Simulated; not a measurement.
**GaAs under biaxial strain, [111] free**

How do the gap, the valleys and the masses of GaAs change in a film strained to its substrate, grown along [111]? The cell was relaxed beforehand at this level; its volume lies 0.6 % over that of the starting entry.

Program: an electronic-structure code. Level of theory: DFT r2SCAN, spin-orbit coupling, plane waves, PAW; PAW set soft_1. Results are calculated unless marked as measured.

## (1) The starting structure

Symmetry: F-43m, No. 216, cubic system. Conventional cell: a = 5.665 Å, b = 5.665 Å, c = 5.665 Å, α = 90.00°, β = 90.00°, γ = 90.00°. Nearest to Ga lie 4 As at 2.45 Å. Nearest to As lie 4 Ga at 2.45 Å. Farther neighbours are not listed.

Coordinates:

```cif
data_structure
_symmetry_space_group_name_H-M 'F-43m'
_symmetry_Int_Tables_number 216
_cell_length_a 5.6650
_cell_length_b 5.6650
_cell_length_c 5.6650
_cell_angle_alpha 90.000
_cell_angle_beta 90.000
_cell_angle_gamma 90.000
_cell_volume 181.80
loop_
_atom_site_label
_atom_site_type_symbol
_atom_site_symmetry_multiplicity
_atom_site_Wyckoff_symbol
_atom_site_fract_x
_atom_site_fract_y
_atom_site_fract_z
_atom_site_occupancy
Ga1 Ga 4 a 0.00000 0.00000 0.00000 1
As1 As 4 c 0.25000 0.25000 0.25000 1
```

## (2) Tight relaxation

The runs that follow take small differences, which need a base closer to rest than an ordinary relaxation gives.

Contents of input.yaml:

```yaml
crystal:
  lattice:
    - [0.0, 2.8324762587, 2.8324762587]
    - [2.8324762587, 0.0, 2.8324762587]
    - [2.8324762587, 2.8324762587, 0.0]
  atoms:
    - { symbol: Ga, position: [0.0, 0.0, 0.0] }
    - { symbol: As, position: [0.75, 0.75, 0.75] }
kpoints:
  mp_grid: { grid: [6, 6, 6] }
hamiltonian:
  xc: r2scan
  pseudopotentials: { kind: paw_fr, paw: { folder: soft_1 } }
scf:
  occupations: { method: fixed }
output:
  forces: true
  stress: true
  eigenvalues: true
magnetization:
  noncollinear: true
  spin_orbit: true
relax:
  adjacent_minimum: "off"
  f_tol: 0.001
  max_steps: 60
  cell: { stress_tol: 0.01 }
```

Run with:

```bash
> dft run input.yaml --threads 4 --pin off --max-ram 9216MiB --backend cpu --events-out ev --progress --plain --runs-dir out
```

Numbers of over 12 decimals in the logs are rounded to 6 here.

Log:

```text
Engine: dft, x86_64-unknown-linux-gnu
Pseudopotentials: kind: paw_fr
Pseudopotential: Ga, paw, valence charge 13, recommended cutoff 500 eV (meta_gga), soft_1/Ga.paw
Pseudopotential: As, paw, valence charge 15, recommended cutoff 500 eV (meta_gga), soft_1/As.paw
Functional definition: r2SCAN
  parameter k0 = 0.174
  parameter k1 = 0.065
  parameter a1 = 4.9479
[...]
F+E_penalty+E_count = -8650.27554974 eV   max|allowed force component| = 4.626e-18 eV/Å   (the final SCF, on the basis selected at the relaxed cell)
  cell:  # Å, volume = 45.4495 Å³
    - [0.0, 2.8324762587, 2.8324762587]
    - [2.8324762587, 0.0, 2.8324762587]
    - [2.8324762587, 2.8324762587, 0.0]
  atoms:
    - { symbol: Ga, position: [0.0, 0.0, 0.0] }
    - { symbol: As, position: [0.75, 0.75, 0.75] }
[key lines of the parts left out:]
SCF converged after 7 iterations
Magnetization: |M| = 0.0000 μB,  M = (+0.0000, +0.0000, +0.0000) μB
Free energy (F): -8650.275550 eV
Fermi energy:    7.709442 eV
P = ⅓ Tr σ = 0.0018 GPa (0.018 kbar)
```

Elapsed: 46 s, on 4 threads of Intel Xeon at 2.50GHz (Skylake/Cascade Lake), shared host; peak memory 0.73 GiB; 68 s of CPU time.

Little changed from the start: no atom moved by 0.005 Å and no cell edge by 0.1 %.

Numbers from this step:

| Item | Value |
| --- | --- |
| free energy | -8650.2755 eV |
| pressure | 0.001844 GPa |
| energy per atom | -4325.1378 eV |
| volume per atom | 22.72 Å³/atom |
| VBM k | 0, 0, 0 |
| CBM k | 0, 0, 0 |
| gap on the ground-state mesh | 0.8659 eV |
| direct gap on the ground-state mesh | 0.8659 eV |

## (3) Cell, strain +0 %

A single point: the atoms stay put, and the electrons are solved self-consistently.

The unstrained member of the series.

Changes to input.yaml since step 2:

```diff
@@ -14,3 +14,3 @@
 scf:
-  occupations: { method: fixed }
+  occupations: { method: gaussian, width: 0.02 }
 output:
@@ -22,6 +22 @@
   spin_orbit: true
-relax:
-  adjacent_minimum: "off"
-  f_tol: 0.001
-  max_steps: 60
-  cell: { stress_tol: 0.01 }
```

Log:

```text
[...]
Crystal: 2 atoms, lattice volume = 45.449 Å³
Basis set: ecut = 500 eV, 1139 PW (Γ), exchange–correlation on 120×120×120 points (64 copies of the dense FFT grid, shifted against one another)
Bands: 36, of which v1, the nominal top of the filled ones, is band 28 counted from 1 (27 counted from 0)
[...]
k-point 0: bands = [... 24 lower, 7.7096, 7.7096, 7.7096, 7.7096, 8.5754, 8.5754, 11.5277, 11.5277, ... 4 higher]
  k-point 1: bands = [... 24 lower, 7.1090, 7.1090, 7.3153, 7.3186, 9.6038, 9.6038, 12.1519, 12.1519, ... 4 higher]
  k-point 2: bands = [... 24 lower, 6.5469, 6.5469, 6.7480, 6.7507, 9.1801, 9.1801, 12.6050, 12.6050, ... 4 higher]
  k-point 15: bands = [... 24 lower, 4.1203, 4.2279, 4.3253, 4.3590, 11.1967, 11.2340, 11.3607, 11.4423, ... 4 higher]
[key lines of the parts left out:]
SCF converged after 7 iterations
Magnetization: |M| = 0.0000 μB,  M = (+0.0000, +0.0000, +0.0000) μB
Free energy (F): -8650.275550 eV
Fermi energy:    8.142629 eV
P = ⅓ Tr σ = 0.0021 GPa (0.021 kbar)
```

It took 23 s on 4 threads; peak memory 0.7 GiB.

The pressure is 0.00 GPa.

The run ends at a pressure of 0.00 GPa.

## (4) Band edges, strain +0 %

Central differences along 13 directions give the curvature at each extremum. Two step lengths are used, which the caption names.

input.yaml, the sections that differ from step 3:

```yaml
scf:
  occupations: { method: gaussian, width: 0.01 }
  n_extra_bands: 16
output:
  eigenvalues: true
  eigenstates:
    kpoints:
      - [0.0, 0.0, 0.0]
      - [0.0, 0.003606421, 0.003606421]
      - [0.003606421, 0.0, 0.003606421]
      - [0.003606421, 0.003606421, 0.0]
      - [0.002550125, 0.002550125, 0.005100249]
      - [-0.002550125, 0.002550125, 0.0]
      - [0.002550125, 0.005100249, 0.002550125]
      - [-0.002550125, 0.0, 0.002550125]
      [... 204 more points cut here ...]
checkpoint:
  read: start.run
  write: ck
  compress: false
  write_wavefunctions: false
  write_every: 100000
# crystal, kpoints, hamiltonian, magnetization: as in step 3
```

Log:

```text
[...]
Crystal: 2 atoms, lattice volume = 45.449 Å³
Basis set: ecut = 500 eV, 1139 PW (Γ), exchange–correlation on 120×120×120 points (64 copies of the dense FFT grid, shifted against one another)
Bands: 44, of which v1, the nominal top of the filled ones, is band 28 counted from 1 (27 counted from 0)
Symmetry: 24 space group operations + 24 with time reversal
[...]
k-point 0: bands = [... 24 lower, 7.7095, 7.7095, 7.7095, 7.7095, 8.5753, 8.5753, 11.5278, 11.5278, ... 12 higher]
  k-point 1: bands = [... 24 lower, 7.1089, 7.1089, 7.3151, 7.3185, 9.6038, 9.6038, 12.1519, 12.1519, ... 12 higher]
  k-point 2: bands = [... 24 lower, 6.5468, 6.5468, 6.7479, 6.7506, 9.1801, 9.1801, 12.6050, 12.6050, ... 12 higher]
  k-point 15: bands = [... 24 lower, 4.1202, 4.2279, 4.3252, 4.3590, 11.1967, 11.2340, 11.3607, 11.4423, ... 12 higher]
[key lines of the parts left out:]
SCF converged after 3 iterations
Magnetization: |M| = 0.0000 μB,  M = (+0.0000, +0.0000, +0.0000) μB
Free energy (F): -8650.275550 eV
Fermi energy:    8.142439 eV
```

Elapsed: 66 s, on 4 threads; peak memory 0.93 GiB.

Principal masses from central differences at 0.008 and 0.03 1/Å; none where several bands meet, where no mass tensor could be fitted or where the gap at the point is too small for a parabola. Band extrema:

```
      band  point  k1      k2      k3  valleys in the zone  degeneracy  E - E_VBM (eV)  direct gap there (eV)  m1 (m_e)  m2 (m_e)  m3 (m_e)  DOS mass of one valley (m_e)  conductivity mass (m_e)  non-parabolicity (1/eV)
conduction      Γ   0       0       0                    1           2          0.8659                 0.8659    0.0501    0.0501    0.0501                        0.0501                   0.0501                      1.2
conduction      L   0       0    -0.5                    4           2           1.251                  2.435     0.109     0.109      1.71                         0.274                    0.159                     0.32
conduction    Γ-X   0  0.4245  0.4245                    6           2           1.605                  4.329     0.215     0.215      1.02                         0.361                    0.292                        -
   valence      Γ   0       0       0                    1           4               0                 0.8659         -         -         -                             -                        -                        -
```

The gap is 0.866 eV.

## (5) Cell, strain -0.5 %

The strain in the plane is imposed. The free axis is adjusted in a few runs until its stress vanishes, with the ions relaxed where symmetry leaves them free; the last run is shown.

The cell differs from the one that the last finished run ended in (α 60.0 → 59.7°, β 60.0 → 59.7°, γ 60.0 → 59.7°; other edges change by under 0.2 %).

input.yaml, the sections that differ from step 4:

```yaml
crystal:
  lattice:
    - [0.0134310897, 2.8317449671, 2.8317449671]
    - [2.8317449671, 0.0134310897, 2.8317449671]
    - [2.8317449671, 2.8317449671, 0.0134310897]
  atoms:
    - { symbol: Ga, position: [0.0, 0.0, 0.0] }
    - { symbol: As, position: [0.75, 0.75, 0.75] }
scf:
  occupations: { method: gaussian, width: 0.02 }
output:
  forces: true
  stress: true
  eigenvalues: true
relax:
  adjacent_minimum: "off"
  f_tol: 0.001
  max_steps: 60
# kpoints, hamiltonian, magnetization: as in step 4
# checkpoint: removed
```

Log:

```text
[...]
k-point 31: bands = [... 24 lower, 6.4525, 6.4525, 6.6548, 6.6548, 9.1633, 9.1633, 12.6985, 12.6985, ... 4 higher]
--- Relaxed structure (4 steps of the walk, 4 accepted, 0 SCFs on fresh bases) ---
  F+E_penalty+E_count = -8650.27433081 eV   max|allowed force component| = 1.431e-4 eV/Å
  atoms:
    - { symbol: Ga, position: [-0.000307594, -0.000307594, -0.000307594] }
    - { symbol: As, position: [0.750308, 0.750308, 0.750308] }
[key lines of the parts left out:]
SCF converged after 2 iterations
Magnetization: |M| = 0.0000 μB,  M = (+0.0000, +0.0000, +0.0000) μB
Free energy (F): -8650.274331 eV
Fermi energy:    8.288854 eV
P = ⅓ Tr σ = 0.5902 GPa (5.902 kbar)
```

Wall time 75 s (4 threads); peak memory 0.77 GiB; 3.3 min of CPU time.

Hardly anything moved in the relaxation; the energy changed by under 0.2 meV an atom.

With a free strain of +0.21 %, built into this cell, the stress on the free axis is gone.

## (6) Band edges, strain -0.5 %

Contents of input.yaml:

```yaml
crystal:
  lattice:
    - [0.0134310897, 2.8317449671, 2.8317449671]
    - [2.8317449671, 0.0134310897, 2.8317449671]
    - [2.8317449671, 2.8317449671, 0.0134310897]
  atoms:
    - { symbol: Ga, position: [-0.0003075945, -0.0003075945, -0.0003075945] }
    - { symbol: As, position: [0.7503075945, 0.7503075945, 0.7503075945] }
kpoints:
  mp_grid: { grid: [6, 6, 6] }
hamiltonian:
  xc: r2scan
  pseudopotentials: { kind: paw_fr, paw: { folder: soft_1 } }
scf:
  occupations: { method: gaussian, width: 0.01 }
  n_extra_bands: 16
output:
  eigenvalues: true
  eigenstates:
    kpoints:
      - [0.0, 0.0, 0.0]
      - [1.7101e-05, 0.00360549, 0.00360549]
      - [0.00360549, 1.7101e-05, 0.00360549]
      - [0.00360549, 0.00360549, 1.7101e-05]
      - [0.002561558, 0.002561558, 0.005098932]
      - [-0.002537374, 0.002537374, 0.0]
      - [0.002561558, 0.005098932, 0.002561558]
      - [-0.002537374, 0.0, 0.002537374]
      [... 204 more points cut here ...]
magnetization:
  noncollinear: true
  spin_orbit: true
checkpoint:
  read: start.run
  write: ck
  compress: false
  write_wavefunctions: false
  write_every: 100000
```

Log:

```text
[...]
Crystal: 2 atoms, lattice volume = 45.091 Å³
Basis set: ecut = 500 eV, 1139 PW (Γ), exchange–correlation on 120×120×120 points (64 copies of the dense FFT grid, shifted against one another)
Bands: 44, of which v1, the nominal top of the filled ones, is band 28 counted from 1 (27 counted from 0)
Symmetry: 6 space group operations + 6 with time reversal
[...]
k-point 0: bands = [... 24 lower, 7.7984, 7.7984, 7.8346, 7.8346, 8.7431, 8.7431, 11.6287, 11.6287, ... 12 higher]
  k-point 1: bands = [... 24 lower, 7.1977, 7.2003, 7.4101, 7.4132, 9.7283, 9.7293, 12.2499, 12.2532, ... 12 higher]
  k-point 2: bands = [... 24 lower, 6.6292, 6.6301, 6.8338, 6.8365, 9.2888, 9.2893, 12.7058, 12.7061, ... 12 higher]
  k-point 31: bands = [... 24 lower, 6.4525, 6.4525, 6.6548, 6.6548, 9.1633, 9.1633, 12.6985, 12.6985, ... 12 higher]
[key lines of the parts left out:]
SCF converged after 3 iterations
Magnetization: |M| = 0.0000 μB,  M = (+0.0000, +0.0000, +0.0000) μB
Free energy (F): -8650.274331 eV
Fermi energy:    8.288852 eV
```

The job ended after 81 s (4 threads; peak memory 0.93 GiB; 3.6 min of CPU time).

Principal masses from central differences at 0.008 and 0.03 1/Å; none where several bands meet, where no mass tensor could be fitted or where the gap at the point is too small for a parabola; none for the valence maximum, since another band lies close below it and the curvature changes within a few kT or between the two step lengths. Band extrema:

```csv
band,point,k1,k2,k3,valleys in the zone,degeneracy,E - E_VBM (eV),direct gap there (eV),m1 (m_e),m2 (m_e),m3 (m_e),DOS mass of one valley (m_e),conductivity mass (m_e),non-parabolicity (1/eV)
conduction,Γ,0,0,0,1,2,0.9085,0.9085,0.0522,0.0536,0.0536,0.0531,0.0531,1.1
conduction,L,0,0.5,0,3,2,1.231,2.458,0.109,0.11,1.7,0.273,0.159,0.39
conduction,L,0.5,0.5,0.5,1,2,1.329,2.509,0.11,0.11,1.73,0.276,0.16,0.39
valence,Γ,0,0,0,1,2,0,0.9085,-,-,-,-,-,-
```

The gap is 0.908 eV, +43 meV against the first member of the series.

## (7) Cell, strain +0.5 %

The cell differs from the one that the last finished run ended in (α 59.7 → 60.3°, β 59.7 → 60.3°, γ 59.7 → 60.3°; other edges change by under 0.2 %).

input.yaml, the sections that differ from step 6:

```yaml
crystal:
  lattice:
    - [-0.0134310897, 2.8332075503, 2.8332075503]
    - [2.8332075503, -0.0134310897, 2.8332075503]
    - [2.8332075503, 2.8332075503, -0.0134310897]
  atoms:
    - { symbol: Ga, position: [0.0, 0.0, 0.0] }
    - { symbol: As, position: [0.75, 0.75, 0.75] }
scf:
  occupations: { method: gaussian, width: 0.02 }
output:
  forces: true
  stress: true
  eigenvalues: true
relax:
  adjacent_minimum: "off"
  f_tol: 0.001
  max_steps: 60
# kpoints, hamiltonian, magnetization: as in step 6
# checkpoint: removed
```

Log:

```text
[...]
Crystal: 2 atoms, lattice volume = 45.808 Å³
Basis set: ecut = 500 eV, 1181 PW (Γ), exchange–correlation on 120×120×120 points (64 copies of the dense FFT grid, shifted against one another)
Bands: 36, of which v1, the nominal top of the filled ones, is band 28 counted from 1 (27 counted from 0)
[...]
k-point 31: bands = [... 24 lower, 6.1981, 6.1981, 6.3976, 6.3976, 8.7609, 8.7609, 12.4144, 12.4144, ... 4 higher]
--- Relaxed structure (4 steps of the walk, 4 accepted, 0 SCFs on fresh bases) ---
  F+E_penalty+E_count = -8650.27436007 eV   max|allowed force component| = 1.809e-4 eV/Å
  atoms:
    - { symbol: Ga, position: [0.000299111, 0.000299111, 0.000299111] }
    - { symbol: As, position: [0.749701, 0.749701, 0.749701] }
[key lines of the parts left out:]
SCF converged after 2 iterations
Magnetization: |M| = 0.0000 μB,  M = (+0.0000, +0.0000, +0.0000) μB
Free energy (F): -8650.274360 eV
Fermi energy:    8.015473 eV
P = ⅓ Tr σ = -0.5589 GPa (-5.589 kbar)
```

Elapsed: 1.8 min, on 4 threads; peak memory 0.78 GiB; 3.2 min of CPU time.

No atom moved by 0.005 Å in the relaxation.

With a free strain of -0.21 %, built into this cell, the stress on the free axis is gone.

## (8) Band edges, strain +0.5 %

Contents of input.yaml:

```yaml
crystal:
  lattice:
    - [-0.0134310897, 2.8332075503, 2.8332075503]
    - [2.8332075503, -0.0134310897, 2.8332075503]
    - [2.8332075503, 2.8332075503, -0.0134310897]
  atoms:
    - { symbol: Ga, position: [0.0002991108, 0.0002991108, 0.0002991108] }
    - { symbol: As, position: [0.7497008892, 0.7497008892, 0.7497008892] }
kpoints:
  mp_grid: { grid: [6, 6, 6] }
hamiltonian:
  xc: r2scan
  pseudopotentials: { kind: paw_fr, paw: { folder: soft_1 } }
scf:
  occupations: { method: gaussian, width: 0.01 }
  n_extra_bands: 16
output:
  eigenvalues: true
  eigenstates:
    kpoints:
      - [0.0, 0.0, 0.0]
      - [-1.7101e-05, 0.003607352, 0.003607352]
      - [0.003607352, -1.7101e-05, 0.003607352]
      - [0.003607352, 0.003607352, -1.7101e-05]
      - [0.002538691, 0.002538691, 0.005101566]
      - [-0.002562875, 0.002562875, 0.0]
      - [0.002538691, 0.005101566, 0.002538691]
      - [-0.002562875, 0.0, 0.002562875]
      [... 204 more points cut here ...]
magnetization:
  noncollinear: true
  spin_orbit: true
checkpoint:
  read: start.run
  write: ck
  compress: false
  write_wavefunctions: false
  write_every: 100000
```

Log:

```text
[...]
Crystal: 2 atoms, lattice volume = 45.808 Å³
Basis set: ecut = 500 eV, 1181 PW (Γ), exchange–correlation on 120×120×120 points (64 copies of the dense FFT grid, shifted against one another)
Bands: 44, of which v1, the nominal top of the filled ones, is band 28 counted from 1 (27 counted from 0)
Symmetry: 6 space group operations + 6 with time reversal
[...]
k-point 0: bands = [... 24 lower, 7.5874, 7.5874, 7.6242, 7.6242, 8.4068, 8.4068, 11.4159, 11.4159, ... 12 higher]
  k-point 1: bands = [... 24 lower, 7.0148, 7.0169, 7.2258, 7.2288, 9.4771, 9.4782, 12.0381, 12.0402, ... 12 higher]
  k-point 2: bands = [... 24 lower, 6.4625, 6.4632, 6.6659, 6.6685, 9.0716, 9.0722, 12.4995, 12.4997, ... 12 higher]
  k-point 31: bands = [... 24 lower, 6.1981, 6.1981, 6.3976, 6.3976, 8.7609, 8.7609, 12.4144, 12.4144, ... 12 higher]
[key lines of the parts left out:]
SCF converged after 3 iterations
Magnetization: |M| = 0.0000 μB,  M = (+0.0000, +0.0000, +0.0000) μB
Free energy (F): -8650.274360 eV
Fermi energy:    8.015471 eV
```

It took 76 s on 4 threads; peak memory 0.94 GiB; 3.8 min of CPU time.

Principal masses from central differences at 0.008 and 0.03 1/Å; none where several bands meet, where no mass tensor could be fitted or where the gap at the point is too small for a parabola; none for the valence maximum, since another band lies close below it and the curvature changes within a few kT or between the two step lengths. Band extrema:

| band | point | k1 | k2 | k3 | valleys in the zone | degeneracy | E - E_VBM (eV) | direct gap there (eV) | m1 (m_e) | m2 (m_e) | m3 (m_e) | DOS mass of one valley (m_e) | conductivity mass (m_e) | non-parabolicity (1/eV) |
| --- | --- | --- | --- | --- | --- | --- | --- | --- | --- | --- | --- | --- | --- | --- |
| conduction | Γ | 0 | 0 | 0 | 1 | 2 | 0.7826 | 0.7826 | 0.0469 | 0.0469 | 0.0477 | 0.0472 | 0.0472 | 1.2 |
| conduction | L | 0 | 0.5 | 0 | 3 | 2 | 1.231 | 2.41 | 0.108 | 0.11 | 1.71 | 0.273 | 0.158 | 0.4 |
| conduction | L | 0.5 | 0.5 | 0.5 | 1 | 2 | 1.137 | 2.363 | 0.108 | 0.108 | 1.68 | 0.27 | 0.157 | 0.41 |
| valence | Γ | 0 | 0 | 0 | 1 | 2 | 0 | 0.7826 | - | - | - | - | - | - |

The gap is 0.783 eV, -83 meV against the first member of the series.

[end of part 1 of 3]

[Launcher and loader lines and one remark on files are left out of these logs.]

[Logs are printed without paths, hosts, clocks, repeated set-up lines and the standing remarks that a program may print on its own settings, such as how far it seeks lower states.]

[Hosts, paths, dates, database ids (printed as entryN), source tags and the programs' standing remarks are cut or masked in the printed files.]
